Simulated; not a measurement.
# Li2CuO2: which magnetic order is lowest

A self-consistent run ends on one state, which hangs on the start. Several orders of Li2CuO2 are therefore started and their energies compared.

Main program and level: unnamed code; PBEsol with U = 6 eV on Cu d; plane-wave spin-polarised DFT, collinear, default PAW files, self-consistent single point.

Experimental background.

For Li2CuO2, orthorhombic Immm (polycrystalline, earlier study, 1.5 K), “Oxygen Moment Formation and Canting in Li2CuO2” (2003, arxiv:cond-mat/0308209) quotes earlier work: moment (ordered moment attributed solely to Cu) 0.96 ± 0.04 μB [earlier literature powder value; whole moment attributed to Cu, oxygen moment neglected].

**1. Starting point**

The structure is orthorhombic, space group Immm (No. 71). The conventional cell has a = 2.860 Å, b = 3.654 Å, c = 9.377 Å, α = 90.00°, β = 90.00°, γ = 90.00°. Nearest to Li lie 4 O at 1.94 to 1.97 Å. Cu has 4 O at 1.96 Å nearest. Nearest to O lie 4 Li at 1.94 to 1.97 Å and 2 Cu at 1.96 Å. Farther neighbours and most contacts between anions are not listed.

**2. Run 1 (ferro +)**

The first start has every moment pointing the same way.

input.yaml

```yaml
crystal:
  lattice:
    - [-1.43011, 1.827235, 4.6887]
    - [1.43011, -1.827235, 4.6887]
    - [1.43011, 1.827235, -4.6887]
  atoms:
    - { symbol: Li, position: [0.7869, 0.2869, 0.5] }
    - { symbol: Li, position: [0.2131, 0.7131, 0.5] }
    - { symbol: Cu, position: [0.5, 0.0, 0.5], spin: 1.0 }
    - { symbol: O, position: [0.3577, 0.3577, 0.0] }
    - { symbol: O, position: [0.6423, 0.6423, 0.0] }
magnetization:
  spin_polarized: true
kpoints:
  mp_grid: { grid: [14, 14, 14] }
hamiltonian:
  xc: pbesol
  hubbard: { sites: [{ species: Cu, l: d, u_eff: 6.0 }] }
scf:
  occupations: { method: fermi_dirac, width: 0.1 }
checkpoint:
  write: ground.run
  compress: false
  write_wavefunctions: false
  write_every: 100000
```

Run with:

```bash
dft run input.yaml --threads 8 --pin off --max-ram 15360MiB --backend cpu --events-out ev --progress --plain --runs-dir out
```

Numbers of over 12 decimals in the logs are rounded to 6 here.

Log:

```text
basis.fft_grid_basis auto: the FFT boxes are laid along the combinations [[1, 0, 1], [0, 1, 1], [0, 0, 1]] of the cell's own vectors, 3.654, 2.860 and 5.231 Å long. The dense box has 25×20×36 points. Along the cell's own vectors, as sized, it would have 36×36×36, 2.59 times as many. Of the 8 symmetry operations that the crystal satisfies within crystal.symmetry.tolerance (time reversal apart; of a slab, those that ke [...]
Li: projections on atomic orbitals take those of the free atom 1s2 2s1, of charge +0.00 (hamiltonian.pseudopotentials.projection_atoms); the dataset's partial waves leave at most 8.9e-11 of an orbital's norm unspanned inside its sphere
Cu: projections on atomic orbitals take those of the free atom [Ne] 3s2 3p6 3d10 4s1, of charge +0.00 (hamiltonian.pseudopotentials.projection_atoms); the dataset's partial waves leave at most 2.0e-6 of an orbital's norm unspanned inside its sphere
O: projections on atomic orbitals take those of the free atom [He] 2s2 2p4, of charge +0.00 (hamiltonian.pseudopotentials.projection_atoms); the dataset's partial waves leave at most 1.9e-8 of an orbital's norm unspanned inside its sphere
Engine: dft, aarch64-unknown-linux-gnu
Pseudopotentials: kind: paw
Pseudopotential: Li, paw, valence charge 3, recommended cutoff 420 eV (normal), Li.paw
Pseudopotential: Cu, paw, valence charge 19, recommended cutoff 420 eV (normal), Cu.paw
Pseudopotential: O, paw, valence charge 6, recommended cutoff 420 eV (normal), O.paw
Functional definition: PBEsol
  exchange = pbesol_x
  correlation = pbesol_c
Crystal: 5 atoms, lattice volume = 49.009 Å³
Basis set: ecut = 420 eV, 949 PW (Γ), FFT grids on a1+a3, a2+a3, a3
Bands: 24, of which v1, the nominal top of the filled ones, is band 19 counted from 1 (18 counted from 0)
Symmetry: 8 space group operations
Space group: Immm (ITA 71), of the structure as read, at distance tolerance 3.7e-5 Å
Magnetic group: BNS 71.533 (UNI 631), of the structure as read, at distance tolerance 3.7e-5 Å
k-points: 428 of 2744
Non-local potential: Li, projectors of the file, l = 0: 3, l = 1: 2, l = 2: 1
Non-local potential: Cu, projectors of the file, l = 0: 3, l = 1: 2, l = 2: 3, l = 3: 1
Non-local potential: O, projectors of the file, l = 0: 2, l = 1: 2, l = 2: 1
PAW form: soft (Blöchl's): semilocal exchange-correlation on the pseudo side does not see the compensation charge
PAW frozen core: Cu, regenerated for the run's functional, and the local potential with it (the file was generated under x = pbe(κ = 0.804, μ = 0.219515), c = pbe(β = 0.066725))
PAW frozen core: O, regenerated for the run's functional, and the local potential with it (the file was generated under x = pbe(κ = 0.804, μ = 0.219515), c = pbe(β = 0.066725))
PAW one-centre angular grid: Li, 110 points (default); XC on 64 Gauss nodes
PAW one-centre angular grid: Cu, 590 points (default); XC on 64 Gauss nodes
PAW one-centre angular grid: O, 110 points (default); XC on 64 Gauss nodes
Initial density: superposition of atomic densities (chi_scale 0.1, normalization cell, long waves kept (reshape's long-wave potential 0.11 eV rms))
Starting moments: Σ|m| = 1 μB on 1 of 5 sites
Initial wavefunctions: pseudopotential atomic-orbital guess
Functional: x = pbesol(κ = 0.804, μ = 0.123457), c = pbesol(β = 0.046)
SCF iter   1: F=—  HF=-8117.449038 eV  |F-HF|=—  |Δ(HF+E_count)|=         —  Δρ=1.04e-1 (↑2.64e-2 ↓1.04e-1)  dr2=3.24e0  dr2_m=1.30e0  M=0.460 μB ∫|m|=0.490 μB  β_m=0.30  ethr=3.10e-3  ⟨swp⟩=4.5  Hψ=77035  notcnv=0
preconditioner: auto → Kerker (q_TF=auto, 2.603 Å⁻¹)  [metal: Δε(μ)=0.004 eV  Ē_g=13.784 eV  σ=0.100 eV  W_gap=0.01  n_scr=10 (ndim 8)  ℏωp=26.5 eV  f_vac=0.000  D(μ)=1.97/eV (n_scr^D=16)]
spin=Collinear: Kerker preconditioning applied to the charge; magnetization (m = ρ↑ − ρ↓) channel mixes plain (no charge-response kernel on spin).
SCF iter   2: F=—  HF=-8117.027040 eV  |F-HF|=—  |Δ(HF+E_count)|=   4.22e-1  Δρ=3.47e-2 (↑2.67e-2 ↓3.47e-2)  dr2=1.01e0  dr2_m=2.75e-1  M=0.735 μB ∫|m|=0.775 μB  β_m=0.30  ethr=3.10e-3  ⟨swp⟩=2.0  Hψ=40093  notcnv=0  defer=856
SCF iter   3: F=—  HF=-8117.157685 eV  |F-HF|=—  |Δ(HF+E_count)|=   1.31e-1  Δρ=2.32e-2 (↑1.90e-2 ↓2.32e-2)  dr2=8.30e-1  dr2_m=9.92e-2  M=0.869 μB ∫|m|=0.912 μB  β_m=0.30  ethr=2.74e-3  ⟨swp⟩=2.0  Hψ=27892  notcnv=0  defer=848
SCF iter   4: F=—  HF=-8117.234261 eV  |F-HF|=—  |Δ(HF+E_count)|=   7.66e-2  Δρ=1.90e-2 (↑1.58e-2 ↓1.90e-2)  dr2=1.67e-1  dr2_m=6.55e-2  M=0.885 μB ∫|m|=0.936 μB  β_m=0.30  ethr=2.24e-3  ⟨swp⟩=2.7  Hψ=45989  notcnv=0  defer=844
SCF iter   5: F=—  HF=-8117.240110 eV  |F-HF|=—  |Δ(HF+E_count)|=   5.85e-3  Δρ=1.54e-2 (↑1.33e-2 ↓1.54e-2)  dr2=2.28e-1  dr2_m=3.89e-2  M=0.973 μB ∫|m|=1.032 μB  β_m=1.00  ethr=4.50e-4  ⟨swp⟩=2.1  Hψ=44247  notcnv=0  defer=834
SCF iter   6: F=—  HF=-8117.254734 eV  |F-HF|=—  |Δ(HF+E_count)|=   1.46e-2  Δρ=1.42e-2 (↑6.94e-3 ↓1.42e-2)  dr2=1.08e-1  dr2_m=9.60e-3  M=0.976 μB ∫|m|=1.053 μB  β_m=0.30  ethr=4.50e-4  ⟨swp⟩=2.1  Hψ=35413  notcnv=0  defer=822
SCF iter   7: F=—  HF=-8117.285222 eV  |F-HF|=—  |Δ(HF+E_count)|=   3.05e-2  Δρ=3.43e-3 (↑3.43e-3 ↓1.96e-3)  dr2=1.04e-2  dr2_m=1.08e-3  M=0.991 μB ∫|m|=1.073 μB  β_m=1.00  ethr=2.92e-4  ⟨swp⟩=2.1  Hψ=29650  notcnv=0  defer=813
SCF iter   8: F=—  HF=-8117.305286 eV  |F-HF|=—  |Δ(HF+E_count)|=   2.01e-2  Δρ=1.29e-3 (↑1.29e-3 ↓1.14e-3)  dr2=1.31e-3  dr2_m=1.63e-4  M=0.993 μB ∫|m|=1.079 μB  β_m=0.30  ethr=2.81e-5  ⟨swp⟩=2.0  Hψ=39232  notcnv=0  defer=813
SCF iter   9: F=—  HF=-8117.318437 eV  |F-HF|=—  |Δ(HF+E_count)|=   1.32e-2  Δρ=2.97e-3 (↑1.08e-3 ↓2.97e-3)  dr2=3.31e-3  dr2_m=5.71e-4  M=0.996 μB ∫|m|=1.084 μB  β_m=1.00  ethr=3.55e-6  ⟨swp⟩=2.4  Hψ=32608  notcnv=0  defer=805
SCF iter  10: F=—  HF=-8117.329931 eV  |F-HF|=—  |Δ(HF+E_count)|=   1.15e-2  Δρ=1.59e-3 (↑3.60e-4 ↓1.59e-3)  dr2=1.09e-3  dr2_m=2.26e-4  M=0.997 μB ∫|m|=1.086 μB  β_m=1.00  ethr=3.55e-6  ⟨swp⟩=2.0  Hψ=36309  notcnv=0  defer=805
[...]
SCF iter  15: F=—  HF=-8117.345090 eV  |F-HF|=—  |Δ(HF+E_count)|=   1.11e-3  Δρ=2.67e-4 (↑2.67e-4 ↓5.77e-5)  dr2=4.11e-5  dr2_m=6.08e-6  M=0.999 μB ∫|m|=1.088 μB  β_m=0.30  ethr=1.33e-7  ⟨swp⟩=2.0  Hψ=36372  notcnv=0  defer=795
Mixer restart at iter 15: flushing history
spin-set hold released at iteration 15 (site moments contracting): the magnetisation degrees of freedom join the quasi-Newton model from the next iteration; the mixer history was flushed
SCF iter  16: F=—  HF=-8117.345821 eV  |F-HF|=—  |Δ(HF+E_count)|=   7.31e-4  Δρ=7.16e-4 (↑1.60e-4 ↓7.16e-4)  dr2=1.13e-4  dr2_m=8.48e-5  M=0.999 μB ∫|m|=1.088 μB  β_m=0.65  ethr=1.11e-7  ⟨swp⟩=2.1  Hψ=32599  notcnv=0  defer=790
SCF iter  17: F=—  HF=-8117.346802 eV  |F-HF|=—  |Δ(HF+E_count)|=   9.81e-4  Δρ=1.07e-3 (↑2.43e-4 ↓1.07e-3)  dr2=3.32e-4  dr2_m=1.87e-4  M=0.999 μB ∫|m|=1.089 μB  β_m=0.59  ethr=1.11e-7  ⟨swp⟩=2.0  Hψ=35692  notcnv=0  defer=790
SCF iter  18: F=—  HF=-8117.347390 eV  |F-HF|=—  |Δ(HF+E_count)|=   5.88e-4  Δρ=9.97e-4 (↑2.52e-4 ↓9.97e-4)  dr2=6.13e-4  dr2_m=7.47e-5  M=0.999 μB ∫|m|=1.089 μB  β_m=0.69  ethr=1.11e-7  ⟨swp⟩=2.0  Hψ=36437  notcnv=0  defer=790
SCF iter  19: F=—  HF=-8117.347299 eV  |F-HF|=—  |Δ(HF+E_count)|=   9.14e-5  Δρ=1.00e-4 (↑8.35e-5 ↓1.00e-4)  dr2=2.93e-5  dr2_m=2.40e-7  M=0.999 μB ∫|m|=1.088 μB  β_m=0.74  ethr=1.11e-7  ⟨swp⟩=2.0  Hψ=36493  notcnv=0  defer=791
SCF iter  20: F=—  HF=-8117.347299 eV  |F-HF|=—  |Δ(HF+E_count)|=   9.89e-8  Δρ=6.30e-5 (↑4.52e-5 ↓6.30e-5)  dr2=8.22e-6  dr2_m=2.10e-7  M=0.999 μB ∫|m|=1.088 μB  β_m=0.87  ethr=7.92e-8  ⟨swp⟩=2.1  Hψ=26901  notcnv=0  defer=789
SCF iter  21: F=—  HF=-8117.347298 eV  |F-HF|=—  |Δ(HF+E_count)|=   9.04e-7  Δρ=2.84e-5 (↑1.63e-5 ↓2.84e-5)  dr2=1.34e-6  dr2_m=7.00e-8  M=0.999 μB ∫|m|=1.088 μB  β_m=0.91  ethr=2.22e-8  ⟨swp⟩=2.0  Hψ=28282  notcnv=0  defer=789
SCF iter  22: F=—  HF=-8117.347298 eV  |F-HF|=—  |Δ(HF+E_count)|=   4.86e-8  Δρ=2.13e-5 (↑8.61e-6 ↓2.13e-5)  dr2=4.79e-7  dr2_m=2.47e-8  M=0.999 μB ∫|m|=1.088 μB  β_m=0.95  ethr=3.62e-9  ⟨swp⟩=2.0  Hψ=28823  notcnv=0  defer=789
SCF iter  23: F=-8117.347298 eV  HF=-8117.347298 eV  |F-HF|=2.13e-9  |Δ(HF+E_count)|=   3.40e-8  Δρ=2.89e-6 (↑2.89e-6 ↓2.46e-6)  dr2=1.49e-8  dr2_m=1.11e-9  M=0.999 μB ∫|m|=1.088 μB  ethr=2.70e-10  ⟨swp⟩=1.1  Hψ=49622  notcnv=0
SCF 1 converged in 23 iterations: F = -8117.347298 eV  dr2 = 1.49e-8
  greatest PAW one-centre occupation: 1.000 electrons in one spin orbital (limit 2), on the Li atom at site 1 (counted from 0), in its partial waves of l = 0
SCF converged after 23 iterations
Magnetization: 0.9991 μB (18.9996 up, 18.0004 down)
Absolute magnetization: 1.0752 μB (∫|ρ↑−ρ↓|, with the PAW one-centre terms)
Spin contamination: 0.0015 ħ² per cell (⟨S²⟩ above its minimum at these occupations)
Per-site moments (μB) at R_I (Å): [(0.0050671, 0.801947), (0.0050671, 0.801947), (0.597482, 0.806841), (0.180768, 0.801947), (0.180768, 0.801947)]
Free energy (F): -8117.347298 eV
Harris-Foulkes:  -8117.347298 eV  (|F-HF|=2.13e-9)
Internal energy: -8117.346707 eV  (E = F + TS)
E sigma→0 (E₀):  -8117.347002 eV
Entropy (-TS):   -0.000591 eV (-0.118 meV/atom)
Fermi energy:    6.889472 eV
--- Per-component energies (eV) ---
  E_band       = -725.862387
  E_kinetic    = 693.005940
  E_local      = -6639.899141  (includes V_loc(G=0)·N_el)
  E_nonlocal   = 422.003131
  E_hartree    = 2847.296909
  E_xc         = -256.274739
  E_vxc        = -330.365011  (∫ρ·V_xc dr)
  E_hubbard    = 0.923272  (on-site DFT+U / exact-exchange correction)
  E_vhub       = -26.310688  (the Hubbard potential's part of the band-sum identity)
  E_paw        = -1967.744849  (= ΣΔE_a)
  E_vpaw       = -538.891309  (= ΣTr[D̂ρ^β])
  E_aug_tail   = 0.005177  (compensation charges beyond the density's cutoff)
  E_ewald      = -3216.939185
  E_core_change = 0.276778  (= ΣΔE_core)
  E_smearing   = -0.000591  (= −TS)
  E_closure    = -0.000000  (closes the sum)
  Σ components = -8117.347298   (vs F -8117.347298, Δ=0.00e0)
Occupation matrices written to <dir>
```

It took 12 s on 8 threads of Arm Neoverse V2, shared host; peak memory 1.1 GiB.

Site moment by atom:

```csv
atom,site moment (μB)
Li1,0.005
Li2,0.005
Cu3,0.597
O4,0.181
O5,0.181
```

The run ends ferromagnetic, with moments up to 0.597 μB.

**3. Run 2 (antiferro q=(0,1/2,1/2) +−)**

Wavevectors q are in fractions of the reciprocal vectors of the first cell as typed.

Now an order with opposed moments, at the same cutoff and smearing.

The shells start from the occupation matrices of the lowest run so far, in the hope that the orders share one orbital state.

The cell is doubled to 10 atoms to hold this order.

input.yaml

```yaml
crystal:
  lattice:
    - [-1.43011, 1.827235, 4.6887]
    - [2.86022, -3.65447, 9.3774]
    - [2.86022, 0.0, 0.0]
  atoms:
    - { symbol: Li, position: [0.7869, 0.89345, 0.5] }
    - { symbol: Li, position: [0.7869, 0.39345, 0.5] }
    - { symbol: Li, position: [0.2131, 0.10655, 0.5] }
    - { symbol: Li, position: [0.2131, 0.60655, 0.5] }
    - { symbol: Cu, position: [0.5, 0.75, 0.5], spin: 1.0 }
    - { symbol: Cu, position: [0.5, 0.25, 0.5], spin: -1.0 }
    - { symbol: O, position: [0.3577, 0.17885, 0.0] }
    - { symbol: O, position: [0.3577, 0.67885, 0.0] }
    - { symbol: O, position: [0.6423, 0.32115, 0.0] }
    - { symbol: O, position: [0.6423, 0.82115, 0.0] }
magnetization:
  spin_polarized: true
kpoints:
  mp_grid: { grid: [14, 7, 14] }
hamiltonian:
  xc: pbesol
  hubbard:
    occupation_matrices:
      a2_more:
        matrix:
          - [0.9953, 0.0, 0.0, -0.0069, 0.0]
          - [0.0, 0.9941, 0.0, 0.0, 0.0]
          - [0.0, 0.0, 0.998, 0.0, 0.0]
          - [-0.0069, 0.0, 0.0, 0.9808, 0.0]
          - [0.0, 0.0, 0.0, 0.0, 0.998]
      a2_less:
        matrix:
          - [0.9946, 0.0, 0.0, -0.0082, 0.0]
          - [0.0, 0.4475, 0.0, 0.0, 0.0]
          - [0.0, 0.0, 0.998, 0.0, 0.0]
          - [-0.0082, 0.0, 0.0, 0.978, 0.0]
          - [0.0, 0.0, 0.0, 0.0, 0.998]
    sites:
      - { site: 4, l: d, u_eff: 6.0, starting_ns: [{ spin: up, occupation_matrix: a2_more }, { spin: down, occupation_matrix: a2_less }] }
      - { site: 5, l: d, u_eff: 6.0, starting_ns: [{ spin: up, occupation_matrix: a2_less }, { spin: down, occupation_matrix: a2_more }] }
scf:
  occupations: { method: fermi_dirac, width: 0.1 }
  lower_state_search: "off"
checkpoint:
  write: ground.run
  compress: false
  write_wavefunctions: false
  write_every: 100000
```

Log:

```text
[...]
Crystal: 10 atoms, lattice volume = 98.018 Å³
Basis set: ecut = 420 eV, 1909 PW (Γ)
Bands: 48, of which v1, the nominal top of the filled ones, is band 37 counted from 1 (36 counted from 0)
Symmetry: 4 space group operations
[...]
k-points: 372 of 1372
[...]
Starting moments: Σ|m| = 2 μB on 2 of 10 sites
Starting magnetic order: antiferromagnet; a translation exchanges its spin sublattices: spin-degenerate at every k-point
[...]
SCF iter   1: F=—  HF=-16235.253707 eV  |F-HF|=—  |Δ(HF+E_count)|=         —  Δρ=4.66e-2 (↑4.66e-2 ↓4.66e-2)  dr2=3.99e0  dr2_m=7.91e-1  M=0.000 μB ∫|m|=1.976 μB  β_m=0.30  ethr=3.10e-3  ⟨swp⟩=5.2  Hψ=62106  notcnv=0  defer=521
[...]
spin=Collinear: Resta preconditioning applied to the charge; magnetization (m = ρ↑ − ρ↓) channel mixes plain (no charge-response kernel on spin).
SCF iter   2: F=—  HF=-16234.827569 eV  |F-HF|=—  |Δ(HF+E_count)|=   4.26e-1  Δρ=2.68e-2 (↑2.68e-2 ↓2.68e-2)  dr2=2.27e0  dr2_m=2.81e-1  M=0.000 μB ∫|m|=2.043 μB  β_m=0.30  ethr=3.10e-3  ⟨swp⟩=2.0  Hψ=30450  notcnv=0  defer=1674
[...]
SCF iter  15: F=-16234.701284 eV  HF=-16234.701284 eV  |F-HF|=6.11e-10  |Δ(HF+E_count)|=   7.32e-9  Δρ=6.36e-7 (↑6.36e-7 ↓6.36e-7)  dr2=1.95e-9  dr2_m=9.49e-11  M=0.000 μB ∫|m|=2.148 μB  ethr=1.35e-10  ⟨swp⟩=2.0  Hψ=33122  notcnv=0
SCF 1 converged in 15 iterations: F = -16234.701284 eV  dr2 = 1.95e-9
[...]
SCF converged after 15 iterations
Magnetization: 0.0000 μB (37.0000 up, 37.0000 down)
Absolute magnetization: 2.1229 μB (∫|ρ↑−ρ↓|, with the PAW one-centre terms)
[...]
Per-site moments (μB) at R_I (Å): [(0.00528439, 0.801947), (-0.00528439, 0.801947), (-0.00528439, 0.801947), (0.00528439, 0.801947), (0.595496, 0.806841), (-0.595496, 0.806841), (-0.177536, 0.801947), (0.177536, 0.801947), (-0.177536, 0.801947), (0.177536, 0.801947)]
Free energy (F): -16234.701284 eV
[...]
Internal energy: -16234.700404 eV  (E = F + TS)
E sigma→0 (E₀):  -16234.700844 eV
Entropy (-TS):   -0.000880 eV (-0.088 meV/atom)
Fermi energy:    6.901621 eV
[...]
--- Specified on-site occupations, and those of the state reported ---
  electrons in the specified blocks: 18.7646 specified, 18.7745 found
  site 5 (l=d) ↑: largest change of an orbital's occupation 0.0021; electrons 4.4161 specified, 4.4197 found; spectral distance 0.0023
  site 4 (l=d) ↓: largest change of an orbital's occupation 0.0021; electrons 4.4161 specified, 4.4197 found; spectral distance 0.0023
[...]
Occupation matrices written to <dir>
```

It took 17 s on 8 threads; peak memory 2.5 GiB; 2.2 min of CPU time.

Site moment by atom:

| atom | site moment (μB) |
| --- | --- |
| Li1 | 0.005 |
| Li2 | -0.005 |
| Li3 | -0.005 |
| Li4 | 0.005 |
| Cu5 | 0.595 |
| Cu6 | -0.595 |
| O7 | -0.178 |
| O8 | 0.178 |
| O9 | -0.178 |
| O10 | 0.178 |

The run ends antiferromagnetic, with moments up to 0.595 μB, 0.669 meV an atom below the first run in free energy.

**4. Order 3, typed as antiferro q=(1/2,1/2,1/2) +−**

A self-consistent run from these starting moments shows which magnetic state they lead to.

The shells start from the occupation matrices of the lowest run so far, in the hope that the orders share one orbital state.

This order needs a doubled cell of 10 atoms.

This run holds the same structure in another cell (a 5.231 → 10.463 Å, b 10.463 → 9.377 Å, c 2.860 → 3.654 Å, α 74.1 → 90.0°, β 105.9 → 69.6°, γ 52.7 → 26.3°).

input.yaml

```yaml
crystal:
  lattice:
    - [-2.86022, 3.65447, 9.3774]
    - [0.0, 0.0, 9.3774]
    - [0.0, 3.65447, 0.0]
  atoms:
    - { symbol: Li, position: [0.0, 0.2869, 0.5] }
    - { symbol: Li, position: [0.5, 0.2869, 0.5] }
    - { symbol: Li, position: [0.5, 0.7131, 0.5] }
    - { symbol: Li, position: [0.0, 0.7131, 0.5] }
    - { symbol: Cu, position: [0.0, 0.0, 0.5], spin: 1.0 }
    - { symbol: Cu, position: [0.5, 0.0, 0.5], spin: -1.0 }
    - { symbol: O, position: [0.0, 0.3577, 0.0] }
    - { symbol: O, position: [0.5, 0.3577, 0.0] }
    - { symbol: O, position: [0.0, 0.6423, 0.0] }
    - { symbol: O, position: [0.5, 0.6423, 0.0] }
magnetization:
  spin_polarized: true
kpoints:
  mp_grid: { grid: [7, 14, 14] }
hamiltonian:
  xc: pbesol
  hubbard:
    occupation_matrices:
      a2_more:
        matrix:
          - [0.9952, 0.0, 0.0, -0.0069, 0.0]
          - [0.0, 0.9938, 0.0, 0.0, 0.0001]
          - [0.0, 0.0, 0.998, 0.0, 0.0]
          - [-0.0069, 0.0, 0.0, 0.9809, 0.0]
          - [0.0, 0.0001, 0.0, 0.0, 0.998]
      a2_less:
        matrix:
          - [0.9947, 0.0, 0.0, -0.0082, 0.0]
          - [0.0, 0.4493, 0.0, 0.0, 0.0006]
          - [0.0, 0.0, 0.998, 0.0, 0.0]
          - [-0.0082, 0.0, 0.0, 0.9777, 0.0]
          - [0.0, 0.0006, 0.0, 0.0, 0.998]
    sites:
      - { site: 4, l: d, u_eff: 6.0, starting_ns: [{ spin: up, occupation_matrix: a2_more }, { spin: down, occupation_matrix: a2_less }] }
      - { site: 5, l: d, u_eff: 6.0, starting_ns: [{ spin: up, occupation_matrix: a2_less }, { spin: down, occupation_matrix: a2_more }] }
scf:
  occupations: { method: fermi_dirac, width: 0.1 }
  lower_state_search: "off"
checkpoint:
  write: ground.run
  compress: false
  write_wavefunctions: false
  write_every: 100000
```

Log:

```text
[...]
Free energy (F): -16234.705314 eV
[...]
Internal energy: -16234.704643 eV  (E = F + TS)
E sigma→0 (E₀):  -16234.704978 eV
Entropy (-TS):   -0.000671 eV (-0.067 meV/atom)
Fermi energy:    6.910447 eV
[...]
--- Specified on-site occupations, and those of the state reported ---
  electrons in the specified blocks: 18.7672 specified, 18.7765 found
[...]
Occupation matrices written to <dir>
[key lines of the parts left out:]
SCF converged after 15 iterations
Magnetization: 0.0000 μB (37.0000 up, 37.0000 down)
```

The job ended after 18 s (8 threads; peak memory 2.7 GiB; 2.3 min of CPU time).

Site moment by atom:

```
atom  site moment (μB)
 Li1             0.006
 Li2            -0.006
 Li3            -0.006
 Li4             0.006
 Cu5             0.593
 Cu6            -0.593
  O7            -0.172
  O8             0.172
  O9            -0.172
 O10             0.172
```

The run ends antiferromagnetic, with moments up to 0.593 μB, 1.07 meV an atom below the first run in free energy.

[end of part 1 of 2]

[Logs and program files are shortened in this print: banners, set-up blocks, solver, clock and traceback lines can be left out without a mark of their own.]

[Logs are printed without paths, hosts, clocks, repeated set-up lines and the standing remarks that a program may print on its own settings, such as how far it seeks lower states.]

[Hosts, paths, dates, database ids (printed as entryN), source tags and the programs' standing remarks are cut or masked in the printed files.]

[Where a cell is said to come from a database of computed structures, the database is the Materials Project.]
